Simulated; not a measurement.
## AlN (F-43m): largest Born charge in size, a third of the trace against strain, fitted and tested on a withheld row

System: AlN (F-43m), 1 N and 1 Al in the cell. From the study “AlN (F-43m) under biaxial strain in the (111) plane”.

Method: DFT LDA, scalar-relativistic, plane waves, PAW; PAW set soft_1. Settings shared by all rows: cutoff 420 eV. The PAW files were made for PBE; the program adapts parts of them to the functional of the run, but their partial waves stay those of PBE, an approximation that was not tested in this session. Only the zone centre was solved, so an instability at another wavevector cannot show here.

Stress is positive in compression; energies are extrapolated to zero smearing, and E0 is that at rest; the axis is the normal of the plane; the edges not held and the atoms are relaxed in each cell.

The table, with one value held back:

```
strain (%)  largest Born charge in size, a third of the trace (e)
        -4                                                 2.5403
        -3                                                 2.5404
        -2                                                 2.5411
        -1                                                      ?
         0                                                 2.5444
         1                                                 2.5468
         2                                                 2.5496
         3                                                 2.5527
         4                                                 2.5561
```

Q: What largest Born charge in size, a third of the trace should the row at strain = -1 % hold? Fit a suitable law to the other rows.

**Law.** No simple law fixes how Z* follows the strain; it is smooth while the state stays the same, so a cubic is fitted. In symbols, Z* = c0 + c1 x + c2 x² + c3 x³, x in %, with largest Born charge in size, a third of the trace in e.

**Fit.** Least squares on 8 rows gives c0 = 2.5444, c1 = 0.0021645, c2 = 2.3742e-4 and c3 = -1.1945e-5.

```
strain (%)  computed      fit  computed − fit
        -4    2.5403  2.54031        -0.00001
        -3    2.5404  2.54037         0.00003
        -2    2.5411  2.54112        -0.00002
         0    2.5444  2.54440         0.00000
         1    2.5468  2.54679         0.00001
         2    2.5496  2.54958         0.00002
         3    2.5527  2.55271        -0.00001
         4    2.5561  2.55609         0.00001
```

At zero strain Z* changes by 0.0851 % for each percent of strain.

**Prediction.** At strain = -1 % the law predicts 2.54248 e. The computed value is 2.5425 e, within one unit of its last digit of the prediction. The row lies between fitted rows, so this is an interpolation. The miss is of the size of the rounding of the printed values.

Measured cost of this study's runs, whether or not they are used above (LDA, AlN, 2 atoms, cutoff 420 eV), all on 4 threads of Intel Xeon Platinum 8559C (Emerald Rapids), shared host:

| run | k-mesh | runs | wall time |
| --- | --- | --- | --- |
| cell relaxation | 10×10×10 | 1 | 0.99 s |
| cell relaxation | 12×12×12 | 9 | 1.1 to 4.9 s each |
| DFPT phonons | 12×12×12 | 9 | 3.4 to 6.6 s each |

[Logs are printed without paths, hosts, clocks, repeated set-up lines and the standing remarks that a program may print on its own settings, such as how far it seeks lower states.]

[Hosts, paths, dates, database ids (printed as entryN), source tags and the programs' standing remarks are cut or masked in the printed files.]
